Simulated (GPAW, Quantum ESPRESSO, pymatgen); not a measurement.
# V3Ge: relaxed cells against the measured structure

The experiment: a structure determination of V3Ge (Zeitschrift fuer Naturforschung, Teil A. Physikalische Chemie, Kosmophysik (2,1947-32,1977) 24 1134 1969; from the Crystallography Open Database) gives coordinates of symmetry Pm-3n and, in the standard setting, a = 4.7800 Å; the temperature isn't stated. The entry comes from a compilation or from a paper whose title names another subject. Of 3 other database entries left by a screen for date, conditions and known doubts (one for each paper, copies merged, outliers from papers on other subjects dropped), 3 agree within 0.3 % on the edges; their volumes differ by -0.8 to +0.3 %. The edges are given to two decimals, so volume errors under about 0.3 % aren't resolved. The runs start from another database entry of the same phase, one of these (a = 4.7750 Å). The calculations give a static lattice, without the thermal and zero-point expansion that the measured cell holds, so a cell somewhat smaller than measured can be the better one. How near does each level of theory come, and at what cost?

Method: plane-wave DFT, scalar-relativistic, without spin-orbit coupling; levels PBEsol, LDA, vdW-DF-cx, rev-vdW-DF2 and PBEsol-D3(BJ), program as each step says, in Quantum ESPRESSO 7.5.

### Step 1. The starting structure

Symmetry: Pm-3n, No. 223, cubic system. The conventional cell has a = 4.775 Å, b = 4.775 Å, c = 4.775 Å, α = 90.00°, β = 90.00°, γ = 90.00°. V has 2 V at 2.39 Å and 4 Ge at 2.67 Å nearest. Nearest to Ge lie 12 V at 2.67 Å. Farther neighbours are not listed.

### Step 2. PBEsol, the base run (Quantum ESPRESSO, GBRV 1.5 ultrasoft)

PBEsol is the base level; it sets the cell against which the other runs are read. The cutoff is 544 eV.

The input, pw.in:

```
&control
  calculation = 'vc-relax'
  pseudo_dir = './'
  outdir = './tmp'
  disk_io = 'none'
  tstress = .true.
  tprnfor = .true.
  forc_conv_thr = 3.89e-04
  etot_conv_thr = 1.0e-4
  nstep = 60
/
&system
  ibrav = 0
  nat = 8
  ntyp = 2
  ecutwfc = 40
  ecutrho = 240
  occupations = 'smearing'
  smearing = 'fd'
  degauss = 0.00367
  nspin = 2
  starting_magnetization(1) = 0.40
/
&electrons
  conv_thr = 4.0e-08
  mixing_beta = 0.4
  electron_maxstep = 120
/
&ions
/
&cell
  press_conv_thr = 0.15
/
ATOMIC_SPECIES
  V 50.941 v_pbesol_v1.4.uspp.F.UPF
  Ge 72.630 ge_pbesol_v1.4.uspp.F.UPF
CELL_PARAMETERS angstrom
  4.77500000 0.00000000 0.00000000
  0.00000000 4.77500000 0.00000000
  0.00000000 0.00000000 4.77500000
ATOMIC_POSITIONS crystal
  V 0.25000000 0.00000000 0.50000000
  V 0.50000000 0.75000000 0.00000000
  V 0.75000000 0.00000000 0.50000000
  V 0.50000000 0.25000000 0.00000000
  V 0.00000000 0.50000000 0.75000000
  V 0.00000000 0.50000000 0.25000000
  Ge 0.00000000 0.00000000 0.00000000
  Ge 0.50000000 0.50000000 0.50000000
K_POINTS automatic
  7 7 7 0 0 0
```

Command:

```console
$ OMP_NUM_THREADS=1 mpirun -n 8 pw.x -nk 8 -in pw.in > pw.x.log
```

The log of the run:

```text
Program PWSCF v.7.5 starts

     This program is part of the open-source Quantum ESPRESSO suite
     for quantum simulation of materials; please cite
         "P. Giannozzi et al., J. Phys.:Condens. Matter 21 395502 (2009);
         "P. Giannozzi et al., J. Phys.:Condens. Matter 29 465901 (2017);
         "P. Giannozzi et al., J. Chem. Phys. 152 154105 (2020);
          URL
     in publications or presentations arising from this work. More details at

     Parallel version (MPI & OpenMP), running on       8 processor cores
     Number of MPI processes:                 8
     Threads/MPI process:                     1

     MPI processes distributed on     1 nodes
     54768 MiB available memory on the printing compute node when the environment starts

     Current dimensions of program PWSCF are:
     Max number of different atomic species (ntypx) = 10
     Max number of k-points (npk) =  40000
     Max angular momentum in pseudopotentials (lmaxx) =  4
     Message from routine setup:
     using ibrav=0 with symmetry is DISCOURAGED, use correct ibrav instead

     K-points division:     npool     =       8
     Subspace diagonalization in iterative solution of the eigenvalue problem:
     a serial algorithm will be used

     G-vector sticks info
     --------------------
     sticks:   dense  smooth     PW     G-vecs:    dense   smooth      PW
     Sum        1565    1041    293                46297    25173    3911

     Using Slab Decomposition

     bravais-lattice index     =            0
     lattice parameter (alat)  =       9.0234  a.u.
     unit-cell volume          =     734.7113 (a.u.)^3
     number of atoms/cell      =            8
     number of atomic types    =            2
     number of electrons       =       106.00
     number of Kohn-Sham states=           64
     kinetic-energy cutoff     =      40.0000  Ry
     charge density cutoff     =     240.0000  Ry
     scf convergence threshold =      4.0E-08
     mixing beta               =       0.4000
     number of iterations used =            8  plain     mixing
     energy convergence thresh.=      1.0E-04
     force convergence thresh. =      3.9E-04
     press convergence thresh. =      1.5E-01
     Exchange-correlation= SLA  PW   PSX  PSC
                           (   1   4  10   8   0   0   0)
     nstep                     =           60

     celldm(1)=   9.023442  celldm(2)=   0.000000  celldm(3)=   0.000000
     celldm(4)=   0.000000  celldm(5)=   0.000000  celldm(6)=   0.000000

     crystal axes: (cart. coord. in units of alat)
               a(1) = (   1.000000   0.000000   0.000000 )
               a(2) = (   0.000000   1.000000   0.000000 )
               a(3) = (   0.000000   0.000000   1.000000 )

     reciprocal axes: (cart. coord. in units 2 pi/alat)
               b(1) = (  1.000000  0.000000  0.000000 )
               b(2) = (  0.000000  1.000000  0.000000 )
               b(3) = (  0.000000  0.000000  1.000000 )

     PseudoPot. # 1 for V  read from file:
     ./v_pbesol_v1.4.uspp.F.UPF
     Pseudo is Ultrasoft + core correction, Zval = 13.0
     Generated by new atomic code, or converted to UPF format
     Using radial grid of  853 points,  6 beta functions with:
                l(1) =   0
                l(2) =   0
                l(3) =   1
                l(4) =   1
                l(5) =   2
                l(6) =   2
     Q(r) pseudized with  8 coefficients,  rinner =    1.100   1.100   1.100
                                                       1.100   1.100

     PseudoPot. # 2 for Ge read from file:
     ./ge_pbesol_v1.4.uspp.F.UPF
     Pseudo is Ultrasoft + core correction, Zval = 14.0
     Generated by new atomic code, or converted to UPF format
     Using radial grid of  873 points,  6 beta functions with:
                l(1) =   0
                l(2) =   0
                l(3) =   1
                l(4) =   1
[...]
Q(r) pseudized with  8 coefficients,  rinner =    1.400   1.400   1.400
                                                       1.400   1.400

     atomic species   valence    mass     pseudopotential
     V                13.00    50.94100     V ( 1.00)
     Ge               14.00    72.63000     Ge( 1.00)

     Starting magnetic structure
     atomic species   magnetization
     V               0.400
     Ge              0.000

     48 Sym. Ops., with inversion, found (24 have fractional translation)

   Cartesian axes

     site n.     atom                  positions (alat units)
         1        V      tau(   1) = (   0.2500000   0.0000000   0.5000000  )
         2        V      tau(   2) = (   0.5000000   0.7500000   0.0000000  )
         3        V      tau(   3) = (   0.7500000   0.0000000   0.5000000  )
         4        V      tau(   4) = (   0.5000000   0.2500000   0.0000000  )
         5        V      tau(   5) = (   0.0000000   0.5000000   0.7500000  )
         6        V      tau(   6) = (   0.0000000   0.5000000   0.2500000  )
         7        Ge     tau(   7) = (   0.0000000   0.0000000   0.0000000  )
         8        Ge     tau(   8) = (   0.5000000   0.5000000   0.5000000  )

     number of k points=    20  Fermi-Dirac smearing, width (Ry)=  0.0037
[...]
site n.     atom                  positions (alat units)
         1        V      tau(   1) = (   0.2462667   0.0000000   0.4925334  )
         2        V      tau(   2) = (   0.4925334   0.7388001   0.0000000  )
         3        V      tau(   3) = (   0.7388001   0.0000000   0.4925334  )
         4        V      tau(   4) = (   0.4925334   0.2462667   0.0000000  )
         5        V      tau(   5) = (   0.0000000   0.4925334   0.7388001  )
         6        V      tau(   6) = (   0.0000000   0.4925334   0.2462667  )
         7        Ge     tau(   7) = (   0.0000000   0.0000000   0.0000000  )
         8        Ge     tau(   8) = (   0.4925334   0.4925334   0.4925334  )

     number of k points=    20  Fermi-Dirac smearing, width (Ry)=  0.0037
     [... k-point list left out ...]

     Dense  grid:    43867 G-vectors     FFT dimensions: (  48,  48,  48)

     Smooth grid:    23871 G-vectors     FFT dimensions: (  36,  36,  36)

     Estimated max dynamical RAM per process >      92.95 MB

     Estimated total dynamical RAM >     593.64 MB

     Check: negative core charge=   -0.000008
     Generating pointlists ...

     Initial potential from superposition of free atoms

     starting charge     105.9915, renormalised to     106.0000

[...]
Starting wfcs are   78 randomized atomic wfcs

[...]
per-process dynamical memory:    79.2 Mb

     Self-consistent Calculation

[...]
c_bands:  1 eigenvalues not converged
     c_bands:  1 eigenvalues not converged
     c_bands:  1 eigenvalues not converged
     c_bands:  3 eigenvalues not converged
     c_bands:  2 eigenvalues not converged
[...]
total energy              =   -1296.50581046 Ry
[...]
iteration #  7     ecut=    40.00 Ry     beta= 0.40
     Davidson diagonalization with overlap
     ethr =  6.54E-08,  avg # of iterations =  3.4

[...]
total cpu time spent up to now is      100.0 secs

     total energy              =   -1296.50582601 Ry
     estimated scf accuracy    <       0.00000058 Ry

     total magnetization       =    -0.00 Bohr mag/cell
     absolute magnetization    =     0.00 Bohr mag/cell

     iteration #  8     ecut=    40.00 Ry     beta= 0.40
     Davidson diagonalization with overlap
     ethr =  5.44E-10,  avg # of iterations =  5.0

[...]
total cpu time spent up to now is      102.2 secs

     total energy              =   -1296.50582575 Ry
     estimated scf accuracy    <       0.00000213 Ry

     total magnetization       =    -0.00 Bohr mag/cell
     absolute magnetization    =     0.00 Bohr mag/cell

     iteration #  9     ecut=    40.00 Ry     beta= 0.40
     Davidson diagonalization with overlap
     ethr =  5.44E-10,  avg # of iterations =  4.0

     negative rho (up, down):  4.539E-03 4.539E-03

     total cpu time spent up to now is      104.3 secs

     total energy              =   -1296.50582602 Ry
     estimated scf accuracy    <       0.00000005 Ry

     total magnetization       =    -0.00 Bohr mag/cell
     absolute magnetization    =     0.00 Bohr mag/cell

     iteration # 10     ecut=    40.00 Ry     beta= 0.40
     Davidson diagonalization with overlap
     ethr =  4.27E-11,  avg # of iterations =  4.0

     negative rho (up, down):  4.539E-03 4.539E-03

     total cpu time spent up to now is      106.1 secs

     total energy              =   -1296.50582603 Ry
     estimated scf accuracy    <          2.4E-09 Ry

     total magnetization       =    -0.00 Bohr mag/cell
     absolute magnetization    =     0.00 Bohr mag/cell

     iteration # 11     ecut=    40.00 Ry     beta= 0.40
     Davidson diagonalization with overlap
     ethr =  2.23E-12,  avg # of iterations =  3.6

     negative rho (up, down):  4.539E-03 4.539E-03

     Magnetic moment per site  (integrated on atomic sphere of radius R)
[...]
atom   4 (R=0.203)  charge= 10.7918  magn= -0.0000
     atom   5 (R=0.203)  charge= 10.7918  magn= -0.0000
     atom   6 (R=0.203)  charge= 10.7918  magn= -0.0000
     atom   7 (R=0.227)  charge= 12.4606  magn=  0.0000
     atom   8 (R=0.227)  charge= 12.4606  magn=  0.0000

     total cpu time spent up to now is      107.9 secs

     End of self-consistent calculation
     [... eigenvalues left out ...]
     the Fermi energy is    17.0474 ev

!    total energy              =   -1296.50582603 Ry
     estimated scf accuracy    <          2.6E-10 Ry
     smearing contrib. (-TS)   =      -0.00818350 Ry
     internal energy E=F+TS    =   -1296.49764253 Ry

     The total energy is F=E-TS. E is the sum of the following terms:
     one-electron contribution =    -452.00049869 Ry
     hartree contribution      =     299.38211608 Ry
     xc contribution           =    -232.70793538 Ry
     ewald contribution        =    -911.17132454 Ry

     total magnetization       =    -0.00 Bohr mag/cell
     absolute magnetization    =     0.00 Bohr mag/cell

     convergence has been achieved in  11 iterations

     negative rho (up, down):  4.539E-03 4.539E-03

     Forces acting on atoms (cartesian axes, Ry/au):

[...]
atom    4 type  1   force =     0.00000000   -0.00000000    0.00000000
     atom    5 type  1   force =     0.00000000    0.00000000    0.00000000
     atom    6 type  1   force =     0.00000000    0.00000000   -0.00000000
     atom    7 type  2   force =     0.00000000    0.00000000    0.00000000
     atom    8 type  2   force =     0.00000000    0.00000000    0.00000000

     Total force =     0.000000     Total SCF correction =     0.000000

     Computing stress (Cartesian axis) and pressure

     negative rho (up, down):  4.539E-03 4.539E-03
          total   stress  (Ry/bohr**3)                   (kbar)     P=        0.23
   0.00000157   0.00000000   0.00000000            0.23        0.00        0.00
   0.00000000   0.00000157   0.00000000            0.00        0.23        0.00
   0.00000000   0.00000000   0.00000157            0.00        0.00        0.23

     Message from routine punch:
     Nothing written, as per user request (disk_io='none')

     [... timings left out ...]
=------------------------------------------------------------------------------=
   JOB DONE.
=------------------------------------------------------------------------------=
```

Elapsed: 1.8 min, on 8 MPI ranks of Arm Neoverse V2, shared host; peak memory 0.99 GiB; 15 min of CPU time.

Relaxation path:

```tsv
step	energy less that of the first step (eV)	largest force (eV/Å)	volume (Å³)
1	0.0000	0.0000	108.87
2	-0.1278	0.0000	104.36
3	-0.1283	0.0000	104.04
4	-0.1283	0.0000	104.07
5	-0.1277	0.0000	104.07
```

```tsv
conventional cell, symmetrised	before	after	change
a (Å)	4.775	4.704	-1.5 %
b (Å)	4.775	4.704	-1.5 %
c (Å)	4.775	4.704	-1.5 %
volume (Å³/atom)	13.61	13.01	-4.4 %
```

The relaxed structure:

```cif
data_structure
_symmetry_space_group_name_H-M 'P 1'
_symmetry_Int_Tables_number 1
_cell_length_a 4.7037
_cell_length_b 4.7037
_cell_length_c 4.7037
_cell_angle_alpha 90.000
_cell_angle_beta 90.000
_cell_angle_gamma 90.000
_cell_volume 104.07
loop_
_atom_site_label
_atom_site_type_symbol
_atom_site_fract_x
_atom_site_fract_y
_atom_site_fract_z
_atom_site_occupancy
V1 V 0.25000 0.00000 0.50000 1
V2 V 0.50000 0.75000 0.00000 1
V3 V 0.75000 0.00000 0.50000 1
V4 V 0.50000 0.25000 0.00000 1
V5 V 0.00000 0.50000 0.75000 1
V6 V 0.00000 0.50000 0.25000 1
Ge7 Ge 0.00000 0.00000 0.00000 1
Ge8 Ge 0.50000 0.50000 0.50000 1
```

Quantum ESPRESSO ends a cell relaxation with one calculation on a basis chosen anew, whose energy isn't comparable with those of the walk. The program keeps the symmetry of the start, so no distortion to lower symmetry was tested.

Conventional cell: a = 4.7037 Å (-1.60 %); volume 13.009 Å³ an atom; the starting moments died out.

PBEsol: volume error -4.7 %.

### Step 3. LDA

LDA binds too strongly as a rule, so it should give a small cell.

pw.in: that of step 2 with these lines changed.

```diff
@@ -34,4 +34,4 @@
 ATOMIC_SPECIES
-  V 50.941 v_pbesol_v1.4.uspp.F.UPF
-  Ge 72.630 ge_pbesol_v1.4.uspp.F.UPF
+  V 50.941 v_lda_v1.4.uspp.F.UPF
+  Ge 72.630 ge_lda_v1.4.uspp.F.UPF
 CELL_PARAMETERS angstrom
```

The log of the run:

```text
[banner, memory and clock lines left out]
Program PWSCF v.7.5 starts

          URL

     Message from routine setup:
     using ibrav=0 with symmetry is DISCOURAGED, use correct ibrav instead

     G-vector sticks info

     bravais-lattice index     =            0
     lattice parameter (alat)  =       9.0234  a.u.
     unit-cell volume          =     734.7113 (a.u.)^3
     number of atoms/cell      =            8
[...]
Computing stress (Cartesian axis) and pressure

     negative rho (up, down):  3.650E-03 3.650E-03
          total   stress  (Ry/bohr**3)                   (kbar)     P=        0.48
[...]
0.00000000   0.00000327   0.00000000            0.00        0.48        0.00
   0.00000000   0.00000000   0.00000327            0.00        0.00        0.48

     Message from routine punch:
     Nothing written, as per user request (disk_io='none')

     [... timings left out ...]
[key lines of the parts left out:]
!    total energy              =   -1296.88971378 Ry
total magnetization       =    -0.00 Bohr mag/cell
the Fermi energy is    17.4093 ev
convergence has been achieved in  12 iterations
```

The job ended after 1.7 min (8 MPI ranks; peak memory 0.94 GiB; 14 min of CPU time).

Conventional cell: a = 4.6592 Å (-2.53 %); volume 12.643 Å³ an atom; the starting moments died out.

LDA: volume error -7.4 %, against -4.7 % for PBEsol; the edges move by 0.95 % at most.

### Step 4. vdW-DF-cx

vdW-DF-cx is a nonlocal functional that holds dispersion in the density itself; it runs on the PBE potentials.

pw.in: that of step 3 with these lines changed.

```diff
@@ -20,2 +20,3 @@
   degauss = 0.00367
+  input_dft = 'vdw-df-cx'
   nspin = 2
@@ -34,4 +35,4 @@
 ATOMIC_SPECIES
-  V 50.941 v_lda_v1.4.uspp.F.UPF
-  Ge 72.630 ge_lda_v1.4.uspp.F.UPF
+  V 50.941 v_pbe_v1.4.uspp.F.UPF
+  Ge 72.630 ge_pbe_v1.4.uspp.F.UPF
 CELL_PARAMETERS angstrom
```

The log of the run:

```text
[banner, memory and clock lines left out]
Program PWSCF v.7.5 starts

          URL

     IMPORTANT: XC functional enforced from input :
     Exchange-correlation= VDW-DF-CX
                           (   1   4  27   0   1   0   0)
     Any further DFT definition will be discarded
     Please, verify this is what you really want

     Message from routine setup:
[...]
[... timings left out ...]
Note: The following floating-point exceptions are signalling: IEEE_UNDERFLOW_FLAG
Note: The following floating-point exceptions are signalling: IEEE_UNDERFLOW_FLAG
Note: The following floating-point exceptions are signalling: IEEE_UNDERFLOW_FLAG
[...]
Note: The following floating-point exceptions are signalling: IEEE_UNDERFLOW_FLAG
Note: The following floating-point exceptions are signalling: IEEE_UNDERFLOW_FLAG
[key lines of the parts left out:]
!    total energy              =   -1295.33528926 Ry
total magnetization       =     0.00 Bohr mag/cell
the Fermi energy is    17.0341 ev
convergence has been achieved in  12 iterations
```

It took 2.3 min on 8 MPI ranks; peak memory 1.6 GiB.

Conventional cell: a = 4.7074 Å (-1.52 %); volume 13.039 Å³ an atom; the starting moments died out.

vdW-DF-cx: volume error -4.5 %, against -4.7 % for PBEsol; the edges move by 0.08 % at most.

### Step 5. PBEsol, fixed cell

Holding the starting cell shows how hard the functional pushes on it.

pw.in: that of step 4 with these lines changed.

```diff
@@ -1,3 +1,3 @@
 &control
-  calculation = 'vc-relax'
+  calculation = 'relax'
   pseudo_dir = './'
@@ -20,3 +20,2 @@
   degauss = 0.00367
-  input_dft = 'vdw-df-cx'
   nspin = 2
@@ -31,8 +30,5 @@
 /
-&cell
-  press_conv_thr = 0.15
-/
 ATOMIC_SPECIES
-  V 50.941 v_pbe_v1.4.uspp.F.UPF
-  Ge 72.630 ge_pbe_v1.4.uspp.F.UPF
+  V 50.941 v_pbesol_v1.4.uspp.F.UPF
+  Ge 72.630 ge_pbesol_v1.4.uspp.F.UPF
 CELL_PARAMETERS angstrom
```

The log of the run:

```text
[banner, memory and clock lines left out]
Program PWSCF v.7.5 starts

          URL

     Message from routine setup:
     using ibrav=0 with symmetry is DISCOURAGED, use correct ibrav instead

     G-vector sticks info

     bravais-lattice index     =            0
     lattice parameter (alat)  =       9.0234  a.u.
     unit-cell volume          =     734.7113 (a.u.)^3
     number of atoms/cell      =            8
[...]
V                0.5000000000        0.7500000000        0.0000000000
V                0.7500000000        0.0000000000        0.5000000000
[...]
Ge               0.0000000000        0.0000000000        0.0000000000
Ge               0.5000000000        0.5000000000        0.5000000000
End final coordinates

     Message from routine punch:
     Nothing written, as per user request (disk_io='none')

     [... timings left out ...]
[key lines of the parts left out:]
!    total energy              =   -1296.49644040 Ry
total magnetization       =    -0.00 Bohr mag/cell
the Fermi energy is    16.1843 ev
convergence has been achieved in  18 iterations
```

It took 45 s on 8 MPI ranks; peak memory 0.94 GiB.

Fixed cell: the pressure is -8.2 GPa, so this level wants a smaller cell.

(Part 1 of 2 ends here.)

[Logs are printed without paths, hosts, clocks, repeated set-up lines and the standing remarks that a program may print on its own settings, such as how far it seeks lower states.]

[Hosts, paths, dates, database ids (printed as entryN), source tags and the programs' standing remarks are cut or masked in the printed files.]

[Quantum ESPRESSO's closing line is left out.]
